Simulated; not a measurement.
**Bands by layer and vacuum level of monolayer T-SnS2, strain -2 %**

How far below the vacuum do the levels of monolayer T-SnS2, strain -2 % lie, and where along the normal do they sit? Spin–orbit coupling is left out of the bands unless a step names it.

Method: DFT, PBEsol, plane-wave PAW, scalar-relativistic; PAW set soft_1.

## Step 1: The structure

The cell holds 3 atoms: 2 S and 1 Sn. Its edges and angles: a = 3.566 Å, b = 3.566 Å, c = 17.934 Å, α = 90.0°, β = 90.0°, γ = 120.0°. It derives from SnS2. How the cell was made: sheets cut from a layered crystal; 1 sheet; biaxial strain (%): -2. Regions: L1, 1 atom (1 S); L2, 1 atom (1 Sn); L3, 1 atom (1 S). Vacuum lies along c.

## Step 2: Relaxation

The cut or typed positions aren't at rest, and spectra shift with geometry, so the relaxation comes first. A dispersion term is on.

File input.yaml:

```yaml
crystal:
  lattice:
    - [3.56622, 0.0, 0.0]
    - [-1.78311, 3.0884371151, 0.0]
    - [0.0, 0.0, 17.934]
  atoms:
    - { symbol: S, position: [0.333333333, 0.666666667, 0.581799933] }
    - { symbol: Sn, position: [0.0, 0.0, 0.5] }
    - { symbol: S, position: [0.666666667, 0.333333333, 0.418200067] }
kpoints:
  mp_grid: { grid: [6, 6, 1] }
scf:
  occupations: { method: fermi_dirac, width: 0.02 }
  n_extra_bands: 8
hamiltonian:
  xc: pbesol
  pseudopotentials: { kind: paw, paw: { folder: soft_1 }, xc_functional: pbe }
  dispersion: d3bj
output:
  forces: true
  write_potential: true
  volumetric_format: []
relax:
  f_tol: 0.03
  max_steps: 45
```

On the command line:

```sh
$ dft run input.yaml --threads 4 --pin off --max-ram 11264MiB --backend cpu --events-out ev --progress --plain --runs-dir out
```

Numbers of over 12 decimals in the logs are rounded to 6 here.

Output:

```text
scf.n_extra_bands = 8 over 13 filled bands (N_el = 26.0): the run solves 21 bands
Engine: dft, x86_64-unknown-linux-gnu
Pseudopotentials: kind: paw
Pseudopotential: S, paw, valence charge 6, recommended cutoff 420 eV (normal), soft_1/S.paw
Pseudopotential: Sn, paw, valence charge 14, recommended cutoff 420 eV (normal), soft_1/Sn.paw
Functional definition: PBEsol
  exchange = pbesol_x
  correlation = pbesol_c
Crystal: 3 atoms, lattice volume = 197.526 Å³
Basis set: ecut = 420 eV, 3809 PW (Γ), exchange–correlation on 48×48×240 points (8 copies of the dense FFT grid, shifted against one another)
Bands: 21, of which v1, the nominal top of the filled ones, is band 13 counted from 1 (12 counted from 0)
Symmetry: 12 space group operations
Space group: P-3m1 (ITA 164), of the structure as read, at distance tolerance 5.8e-5 Å
k-points: 7 of 36
Non-local potential: S, projectors of the file, l = 0: 2, l = 1: 2, l = 2: 1
Non-local potential: Sn, projectors of the file, l = 0: 2, l = 1: 2, l = 2: 2, l = 3: 1
PAW form: soft (Blöchl's): semilocal exchange-correlation on the pseudo side does not see the compensation charge
PAW frozen core: S, regenerated for the run's functional, and the local potential with it (the file was generated under x = pbe(κ = 0.804, μ = 0.219515), c = pbe(β = 0.066725))
PAW frozen core: Sn, regenerated for the run's functional, and the local potential with it (the file was generated under x = pbe(κ = 0.804, μ = 0.219515), c = pbe(β = 0.066725))
PAW one-centre angular grid: S, 110 points (default); XC on 64 Gauss nodes
PAW one-centre angular grid: Sn, 590 points (default); XC on 64 Gauss nodes
Initial density: superposition of atomic densities (neutral atoms: chi_scale 0, normalization atom)
Initial wavefunctions: pseudopotential atomic-orbital guess
Functional: x = pbesol(κ = 0.804, μ = 0.123457), c = pbesol(β = 0.046)
SCF iter   1: F=—  HF=-7721.866750 eV  |F-HF|=—  |Δ(HF+E_count)|=         —  Δρ=2.33e-2  dr2=1.54e0  ethr=3.10e-3  ⟨swp⟩=9.6  Hψ=1072  notcnv=0
preconditioner: auto → none  [insulator: Δε(μ)=2.069 eV  Ē_g=17.465 eV  σ=0.020 eV  W_gap=1.00  n_scr=10 (ndim 8)  ℏωp=13.5 eV  f_vac=0.631  D(μ)=0.00/eV (n_scr^D=0)  ε∞_Penn≈1.6]
SCF iter   2: F=—  HF=-7721.453830 eV  |F-HF|=—  |Δ(HF+E_count)|=   4.13e-1  Δρ=1.04e-2  dr2=2.99e-1  ethr=3.10e-3  ⟨swp⟩=4.0  Hψ=386  notcnv=0  defer=22
SCF iter   3: F=—  HF=-7721.398221 eV  |F-HF|=—  |Δ(HF+E_count)|=   5.56e-2  Δρ=5.15e-3  dr2=6.87e-2  ethr=1.15e-3  ⟨swp⟩=3.7  Hψ=280  notcnv=0  defer=22
SCF iter   4: F=—  HF=-7721.385638 eV  |F-HF|=—  |Δ(HF+E_count)|=   1.26e-2  Δρ=2.41e-3  dr2=8.14e-3  ethr=2.64e-4  ⟨swp⟩=2.7  Hψ=216  notcnv=0  defer=22
SCF iter   5: F=—  HF=-7721.384751 eV  |F-HF|=—  |Δ(HF+E_count)|=   8.87e-4  Δρ=6.29e-4  dr2=5.69e-4  ethr=3.13e-5  ⟨swp⟩=2.1  Hψ=195  notcnv=0  defer=22
SCF iter   6: F=-7721.384705 eV  HF=-7721.384705 eV  |F-HF|=5.80e-8  |Δ(HF+E_count)|=   4.64e-5  Δρ=7.97e-5  dr2=1.00e-5  ethr=8.65e-8  ⟨swp⟩=12.6  Hψ=1302  notcnv=0
SCF 1 converged in 6 iterations: F = -7721.384705 eV  dr2 = 1.00e-5
  greatest PAW one-centre occupation: 0.994 electrons in one spin orbital (limit 2), on the Sn atom at site 1 (counted from 0), in its partial waves of l = 2
relax step   1: F+E_penalty+E_count = -7721.38470475 eV  Δ(F+E_penalty+E_count) = +0.000e0 eV  max|allowed force component| = 3.905e-1 eV/Å  Δτ_max = 0.0000 Å  (6 SCF iters, dr2 threshold 2.25e-5 eV, accepted)
Initial density: handed on by an earlier stage of this run
Initial wavefunctions: those handed on with the density
iter 1 solved again at ethr=3.85e-5 eV; its pass at ethr=3.10e-3 eV (dr2=1.00e-2 eV) is discarded
SCF iter   1: F=—  HF=-7721.389489 eV  |F-HF|=—  |Δ(HF+E_count)|=         —  Δρ=1.96e-3  dr2=9.42e-3  ethr=3.85e-5  ⟨swp⟩=2.6  Hψ=716  notcnv=0  defer=20
preconditioner: auto → none  [insulator: Δε(μ)=1.391 eV  Ē_g=17.584 eV  σ=0.020 eV  W_gap=1.00  n_scr=10 (ndim 8)  ℏωp=13.5 eV  f_vac=0.634  D(μ)=0.00/eV (n_scr^D=0)  ε∞_Penn≈1.6]
SCF iter   2: F=—  HF=-7721.386885 eV  |F-HF|=—  |Δ(HF+E_count)|=   2.60e-3  Δρ=7.88e-4  dr2=2.19e-3  ethr=3.62e-5  ⟨swp⟩=3.1  Hψ=224  notcnv=0  defer=20
SCF iter   3: F=—  HF=-7721.386559 eV  |F-HF|=—  |Δ(HF+E_count)|=   3.26e-4  Δρ=4.80e-4  dr2=1.05e-3  ethr=8.42e-6  ⟨swp⟩=2.9  Hψ=221  notcnv=0  defer=20
SCF iter   4: F=—  HF=-7721.386327 eV  |F-HF|=—  |Δ(HF+E_count)|=   2.32e-4  Δρ=1.26e-4  dr2=1.54e-5  ethr=4.02e-6  ⟨swp⟩=2.0  Hψ=161  notcnv=0  defer=20
SCF iter   5: F=-7721.386327 eV  HF=-7721.386327 eV  |F-HF|=1.53e-7  |Δ(HF+E_count)|=   2.31e-7  Δρ=4.02e-5  dr2=1.64e-6  ethr=3.67e-8  ⟨swp⟩=13.1  Hψ=1101  notcnv=0
SCF 2 converged in 5 iterations: F = -7721.386327 eV  dr2 = 1.64e-6
relax step   2: F+E_penalty+E_count = -7721.38632664 eV  Δ(F+E_penalty+E_count) = -1.622e-3 eV  max|allowed force component| = 3.533e-1 eV/Å  Δτ_max = 0.0617 Å  (5 SCF iters, dr2 threshold 9.53e-6 eV, accepted)
SCF iter   1: F=—  HF=-7721.397733 eV  |F-HF|=—  |Δ(HF+E_count)|=         —  Δρ=9.85e-4  dr2=2.42e-3  ethr=9.26e-5  ⟨swp⟩=5.0  Hψ=482  notcnv=0  defer=20
preconditioner: auto → none  [insulator: Δε(μ)=1.484 eV  Ē_g=17.672 eV  σ=0.020 eV  W_gap=1.00  n_scr=10 (ndim 8)  ℏωp=13.5 eV  f_vac=0.638  D(μ)=0.00/eV (n_scr^D=0)  ε∞_Penn≈1.6]
SCF iter   2: F=—  HF=-7721.397111 eV  |F-HF|=—  |Δ(HF+E_count)|=   6.22e-4  Δρ=3.88e-4  dr2=5.00e-4  ethr=9.32e-6  ⟨swp⟩=2.4  Hψ=289  notcnv=0  defer=20
SCF iter   3: F=—  HF=-7721.397029 eV  |F-HF|=—  |Δ(HF+E_count)|=   8.25e-5  Δρ=2.28e-4  dr2=2.30e-4  ethr=1.92e-6  ⟨swp⟩=2.6  Hψ=195  notcnv=0  defer=20
SCF iter   4: F=-7721.396977 eV  HF=-7721.396977 eV  |F-HF|=3.01e-7  |Δ(HF+E_count)|=   5.17e-5  Δρ=6.01e-5  dr2=3.79e-6  ethr=3.00e-8  ⟨swp⟩=12.9  Hψ=1245  notcnv=0
SCF 3 converged in 4 iterations: F = -7721.396977 eV  dr2 = 3.79e-6
relax step   3: F+E_penalty+E_count = -7721.39697691 eV  Δ(F+E_penalty+E_count) = -1.065e-2 eV  max|allowed force component| = 1.488e-2 eV/Å  Δτ_max = 0.0312 Å  (4 SCF iters, dr2 threshold 7.80e-6 eV, accepted)
iter 1 solved again at ethr=1.46e-8 eV; its pass at ethr=3.10e-3 eV (dr2=3.79e-6 eV) is discarded
SCF iter   1: F=—  HF=-7721.396953 eV  |F-HF|=—  |Δ(HF+E_count)|=         —  Δρ=6.02e-5  dr2=3.80e-6  ethr=1.46e-8  ⟨swp⟩=1.0  Hψ=466  notcnv=0  defer=20
preconditioner: auto → none  [insulator: Δε(μ)=1.488 eV  Ē_g=17.665 eV  σ=0.020 eV  W_gap=1.00  n_scr=10 (ndim 8)  ℏωp=13.5 eV  f_vac=0.638  D(μ)=0.00/eV (n_scr^D=0)  ε∞_Penn≈1.6]
SCF iter   2: F=—  HF=-7721.396977 eV  |F-HF|=—  |Δ(HF+E_count)|=   2.48e-5  Δρ=3.12e-5  dr2=1.23e-6  ethr=1.46e-8  ⟨swp⟩=2.0  Hψ=151  notcnv=0  defer=20
SCF iter   3: F=—  HF=-7721.396978 eV  |F-HF|=—  |Δ(HF+E_count)|=   1.40e-7  Δρ=1.27e-5  dr2=6.57e-7  ethr=4.72e-9  ⟨swp⟩=2.1  Hψ=167  notcnv=0  defer=20
SCF iter   4: F=-7721.396977 eV  HF=-7721.396977 eV  |F-HF|=5.06e-10  |Δ(HF+E_count)|=   1.22e-7  Δρ=1.13e-6  dr2=1.65e-9  ethr=3.85e-10  ⟨swp⟩=9.9  Hψ=1002  notcnv=0
SCF 4 converged in 4 iterations: F = -7721.396977 eV  dr2 = 1.65e-9
relax step   4: F+E_penalty+E_count = -7721.39697738 eV  Δ(F+E_penalty+E_count) = -4.756e-7 eV  max|allowed force component| = 1.453e-2 eV/Å  Δτ_max = 0.0000 Å  (4 SCF iters, accepted)
NSCF: frozen V_eff on 7 k-points
the band table was solved once a step of the walk had ended and its energy, with any forces and stress, was formed, with the checks that follow a solve (1231 applications of the Hamiltonian). They found nothing against the state; the energy, forces and stress were not computed again (output.eigenvalues in the input reference)
SCF converged after 4 iterations
Free energy (F): -7721.396977 eV
Harris-Foulkes:  -7721.396977 eV  (|F-HF|=5.06e-10)
Internal energy: -7721.396977 eV  (E = F + TS)
E sigma→0 (E₀):  -7721.396977 eV
Fermi energy:    -1.362124 eV
--- Per-component energies (eV) ---
  E_band       = -342.320815
  E_kinetic    = 380.931902
  E_local      = -11321.320613  (includes V_loc(G=0)·N_el)
  E_nonlocal   = 217.037017
  E_hartree    = 5486.381075
  E_xc         = -300.268245
  E_vxc        = -245.127412  (∫ρ·V_xc dr)
  E_paw        = -5483.139541  (= ΣΔE_a)
  E_vpaw       = -346.603605  (= ΣTr[D̂ρ^β])
  E_aug_tail   = 0.000298  (compensation charges beyond the density's cutoff)
  E_ewald      = 3299.136332
  E_disp       = -0.563942  (pairwise vdW)
  E_core_change = 0.408738  (= ΣΔE_core)
  E_smearing   = -0.000000  (= −TS)
  E_closure    = -0.000000  (closes the sum)
  Σ components = -7721.396977   (vs F -7721.396977, Δ=0.00e0)
--- Forces (eV/Å), atoms counted from 1 ---
  atom   1  S      0.00000000     0.00000000     0.01453184
  atom   2  Sn     0.00000000     0.00000000     0.00000000
  atom   3  S      0.00000000    -0.00000000    -0.01453184
  max |Σ_I F_I| component: 3.47e-18 eV/Å
--- Band table (eV; the first three rows and the last of 7) ---
  k-point 0: bands = [... 9 lower, -2.5675, -2.5675, -2.1560, -2.1560, 0.5777, 1.7938, 3.4408, 3.4408, ... 4 higher]
  k-point 1: bands = [... 9 lower, -3.3376, -3.2546, -3.1507, -2.1132, 1.0479, 2.6321, 3.5881, 4.0479, ... 4 higher]
  k-point 2: bands = [... 9 lower, -4.4824, -4.1080, -2.8902, -2.3240, -0.0484, 2.7477, 3.8150, 4.5253, ... 4 higher]
  k-point 6: bands = [... 9 lower, -6.0144, -5.6332, -3.0217, -3.0217, 0.4779, 3.7374, 3.7374, 5.5306, ... 4 higher]
--- Relaxed structure (4 steps of the walk, 4 accepted, 0 SCFs on fresh bases) ---
  F+E_penalty+E_count = -7721.39697738 eV   max|allowed force component| = 1.453e-2 eV/Å
  atoms:
    - { symbol: S, position: [0.333333, 0.666667, 0.583501] }
    - { symbol: Sn, position: [0, 0, 0.5] }
    - { symbol: S, position: [0.666667, 0.333333, 0.416499] }
```

Run time: 3 s. Hardware: 4 threads of Intel Xeon at 2.70GHz, shared host; peak memory 0.45 GiB; 8.6 s of CPU time.

Step by step:

```tsv
step	energy less that of the first step (eV)	largest force component (eV/Å)
1	0.0000	0.3905
2	-0.0016	0.3533
3	-0.0123	0.0149
4	-0.0123	0.0145
```

Forces are held to the 12 operations that the run works with; a distortion that breaks them can't arise in this run.

The atoms that moved most (Å):

```tsv
atom	dx	dy	dz	length
S1	0.000	0.000	0.031	0.031
S3	0.000	0.000	-0.031	0.031
```

Final coordinates:

```xyz
3
Lattice="3.5662 0.0000 0.0000 -1.7831 3.0884 0.0000 0.0000 0.0000 17.9340" Properties=species:S:1:pos:R:3
S     0.0000    2.0590   10.4645
Sn    0.0000    0.0000    8.9670
S     1.7831    1.0295    7.4695
```

A gap read on the k-mesh alone can miss the band edges.

Numbers from this step:

```
free energy                                                         : -7721.3970 eV
Fermi energy                                                        : -1.362 eV
symmetry operations                                                 : 12
gap on the k-mesh                                                   : 1.487 eV
ionisation potential, upper face                                    : 6.580 eV
upper vacuum level less the lowest empty level (Kohn–Sham affinity) : 5.093 eV
ionisation potential, lower face                                    : 6.580 eV
```

The relaxation ends 4.1 meV an atom lower, with a largest force component of 0.015 eV/Å.

## Step 3: Layer-resolved bands, DOS and potential

The main run: bands along the zone's path, the projected DOS and the planar potential.

File input.yaml:

```yaml
crystal:
  lattice:
    - [3.5662199998, 0.0, 0.0]
    - [-1.7831099999, 3.0884371153, 0.0]
    - [0.0, 0.0, 17.934]
  atoms:
    - { symbol: S, position: [0.3333333333, 0.6666666667, 0.583501285] }
    - { symbol: Sn, position: [0.0, 0.0, 0.5] }
    - { symbol: S, position: [0.6666666667, 0.3333333333, 0.416498715] }
kpoints:
  mp_grid: { grid: [12, 12, 1] }
scf:
  occupations: { method: fermi_dirac, width: 0.02 }
  n_extra_bands: 8
hamiltonian:
  xc: pbesol
  pseudopotentials: { kind: paw, paw: { folder: soft_1 }, xc_functional: pbe }
output:
  forces: true
  write_potential: true
  volumetric_format: []
  dos:
    projected: true
    de: 0.05
    e_range: [-30, 12]
    method: { smearing: { sigma: 0.12, scheme: gaussian } }
  eigenstates:
    kpoints:
      - [0.33333333, 0.33333333, 0.0]
      - [0.31666667, 0.31666667, 0.0]
      - [0.3, 0.3, 0.0]
      - [0.28333333, 0.28333333, 0.0]
      - [0.26666667, 0.26666667, 0.0]
      - [0.25, 0.25, 0.0]
      # [... 40 more points ...]
      - [0.36666667, 0.26666667, 0.0]
      - [0.35, 0.3, 0.0]
    e_range: [-8.0, 6.0]
    unfold:
      supercell_matrix: [[1, 0, 0], [0, 1, 0], [0, 0, 1]]
      layers:
        axis: 3
        edges: [0.193459, 0.437374, 0.466544, 0.533456, 0.562626, 0.806541]
```

Output:

```text
[...]
Crystal: 3 atoms, lattice volume = 197.526 Å³
Basis set: ecut = 420 eV, 3809 PW (Γ), exchange–correlation on 48×48×240 points (8 copies of the dense FFT grid, shifted against one another)
Bands: 21, of which v1, the nominal top of the filled ones, is band 13 counted from 1 (12 counted from 0)
Symmetry: 12 space group operations
[...]
k-points: 19 of 144
[...]
SCF iter   1: F=—  HF=-7721.311300 eV  |F-HF|=—  |Δ(HF+E_count)|=         —  Δρ=2.29e-2  dr2=1.52e0  ethr=3.10e-3  ⟨swp⟩=9.7  Hψ=2975  notcnv=0
[...]
SCF iter   8: F=-7720.841935 eV  HF=-7720.841935 eV  |F-HF|=9.12e-9  |Δ(HF+E_count)|=   1.86e-7  Δρ=2.49e-6  dr2=9.69e-9  ethr=3.85e-10  ⟨swp⟩=21.5  Hψ=3956  notcnv=0
SCF 1 converged in 8 iterations: F = -7720.841935 eV  dr2 = 9.69e-9
[...]
NSCF: frozen V_eff on 48 k-points
SCF converged after 8 iterations
Free energy (F): -7720.841935 eV
[...]
Internal energy: -7720.841935 eV  (E = F + TS)
E sigma→0 (E₀):  -7720.841935 eV
Fermi energy:    -1.355936 eV
[...]
--- Forces (eV/Å), atoms counted from 1 ---
  atom   1  S     -0.00000000     0.00000000     0.05846311
  atom   2  Sn     0.00000000     0.00000000     0.00000000
  atom   3  S     -0.00000000    -0.00000000    -0.05846311
  max |Σ_I F_I| component: 3.70e-17 eV/Å
--- Band table (eV; the first three rows and the last of 19) ---
  k-point 0: bands = [... 9 lower, -2.5716, -2.5716, -2.1604, -2.1604, 0.5750, 1.7919, 3.4392, 3.4392, ... 4 higher]
  k-point 1: bands = [... 9 lower, -3.1751, -2.8077, -2.5194, -2.1070, 0.8839, 2.2300, 3.2338, 3.6246, ... 4 higher]
  k-point 2: bands = [... 9 lower, -3.3414, -3.2583, -3.1544, -2.1177, 1.0450, 2.6301, 3.5859, 4.0461, ... 4 higher]
  k-point 18: bands = [... 9 lower, -6.0174, -5.6363, -3.0256, -3.0256, 0.4749, 3.7349, 3.7349, 5.5284, ... 4 higher]
```

It took 4.1 s on 4 threads; peak memory 0.51 GiB.

The column dr2 measures how far the density is from self-consistency, as an energy; F and HF (Harris–Foulkes) agree once it is small.

Numbers from this step:

* free energy: -7720.8419 eV
* Fermi energy: -1.356 eV
* gap on the k-mesh: 1.479 eV
* zero of energy: valence-band maximum
* share of occupied states in no projected shell: 0.0058 of the occupied states in the window
* ionisation potential, upper face: 6.575 eV
* upper vacuum level less the lowest empty level (Kohn–Sham affinity): 5.096 eV
* ionisation potential, lower face: 6.575 eV

A(k,E), total over k along the path and E. Zero: valence-band maximum.

Values in eV⁻¹, 12 rows by 16 columns, each cell a mean:
```
1.44 1.05 1.05 1.63 1.77 1.67 1.80 1.76 1.30 0.80 0.92 0.97 1.19 1.10 1.47 1.49
0.05 0.06 0.07 0.08 0.22 0.87 0.75 0.88 0.84 0.56 0.62 0.80 0.83 0.35 0.06 0.05
0.15 0.25 0.59 0.80 0.84 0.84 0.63 0.76 0.85 0.44 0.06 0.05 0.05 0.05 0.08 0.14
0.73 0.65 0.32 0.11 0.07 0.12 0.53 0.26 0.09 0.48 0.82 0.44 0.17 0.65 0.81 0.74
0.04 0.04 0.04 0.04 0.05 0.08 0.11 0.10 0.07 0.06 0.10 0.49 0.76 0.27 0.05 0.04
0.12 0.24 0.43 0.37 0.87 1.64 2.38 1.76 0.94 0.89 0.89 0.87 0.83 0.35 0.15 0.12
1.62 1.49 1.32 1.99 1.84 2.35 1.91 2.48 2.56 1.49 0.97 0.94 0.98 1.43 1.61 1.64
0.11 0.42 0.93 0.54 1.48 0.42 0.12 0.16 0.82 1.24 1.64 1.62 1.62 1.13 0.35 0.11
1.12 1.27 1.04 1.50 0.27 0.05 0.04 0.04 0.13 0.78 0.30 0.18 0.18 0.68 1.37 1.12
1.50 1.06 0.76 0.12 0.06 0.06 0.06 0.06 0.06 0.10 0.70 0.80 0.62 0.74 0.98 1.50
0.06 0.07 0.11 0.68 0.83 0.81 0.81 0.81 0.82 0.81 0.28 0.13 0.30 0.19 0.08 0.06
0.16 0.62 0.79 0.22 0.04 0.04 0.03 0.03 0.04 0.08 0.63 0.78 0.53 0.43 0.28 0.15
```
Columns: k along the path (Å⁻¹) from 0 to 2.78; rows upwards: E (eV) from -6.95 to 5.96.

A(k,E), top over k along the path and E. Zero: valence-band maximum.

Ten even steps from '_' (0.01 eV⁻¹) to '@' (1.41 eV⁻¹), each cell a mean:
```
====--::::--====....::------::::::....::::----==--..--======
______....____..----::..__..::......::....______..::________
__________________..::______..::....__....::::::..__________
______________________..::::________________________________
____________..::::::..______..::..__________________________
::::----::::..______..::::::..__..::..________________..::::
____________________________________..::..________..::..____
________________________________________..::::::::..________
____________________________________________________________
______________________..........____________________________
______..........--****##@@%%++------------------::__________
**++--::::::++**==--==**==++****----------------==****++++**
..::------====--::++++------====**==..________________......
________::::____--::__________::..::==----::......__________
____..::..__..==::______________::____::----====++==--..____
..::::..::::==..__________________::..____________..::::::..
**==--::::::________________________..::______________::==**
..::::::..______________________________::::______..::::::..
____________________............____________::::::..________
____________..::::::::::::::..::::::::______________________
________....__________________________::..__________________
____....__________________________________........__________
```
Columns: k along the path (Å⁻¹) from 0 to 2.78; rows upwards: E (eV) from -6.95 to 5.96.

(Continued in part 2 of 2.)

[Logs are printed without paths, hosts, clocks, repeated set-up lines and the standing remarks that a program may print on its own settings, such as how far it seeks lower states.]

[Hosts, paths, dates, database ids (printed as entryN), source tags and the programs' standing remarks are cut or masked in the printed files.]

[Maps of the electrostatic potential energy from the program leave out the sawtooth potential of an applied field or a dipole correction, so their vacuum need not be flat; work functions include it.]
